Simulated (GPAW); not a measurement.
Planning a run of GPAW 26.7.0 on GaAs (F-43m). The input:

```python
import json
import numpy as np
from gpaw.mpi import world
from gpaw.response.g0w0 import G0W0

gw = G0W0('full.gpw',
    filename='gw',
    kpts=[0],
    bands=(2, 6),
    ecut=105,
    nbands=110,
    integrate_gamma='WS',
    ppa=True,
    xc='rALDA',
    fxc_mode='GWG')
gw.calculate()
res = {mode: {k: v for k, v in r.items() if k != 'sigma_eskwn'}
       for mode, r in gw.all_results.items()}

if world.rank == 0:
    with open('result.json', 'w') as f:
        json.dump(res, f, default=lambda x: x.tolist())
```

```sh
mpirun -n 8 gpaw python run.py
```

The stored states that it reads are on a 6×6×6 mesh. Symmetry: F-43m, No. 216, cubic system. The conventional cell has a = 5.654 Å, b = 5.654 Å, c = 5.654 Å, α = 90.00°, β = 90.00°, γ = 90.00°. Ga has 4 As at 2.45 Å nearest. As has 4 Ga at 2.45 Å nearest. Farther neighbours are not listed.

**Question.** Estimate wall time and host memory on 8 MPI ranks of Arm Neoverse V2, shared host.

It took 65 s; on shared hardware allow 33 s to 2.2 min. Peak host memory was 3.5 GiB.

The screening grows as filled bands × empty bands × pairs of k points, times the square of the screening basis for the matrix.

[Paths, hosts, dates, memory and timing lines, banners, echoed tables and standing remarks are left out of the program output.]

[Logs are printed without paths, hosts, clocks, repeated set-up lines and the standing remarks that a program may print on its own settings, such as how far it seeks lower states.]

[Runs of the session that timed out or met a known fault of the program may be left out.]

[Hosts, paths, dates, database ids (printed as entryN), source tags and the programs' standing remarks are cut or masked in the printed files.]
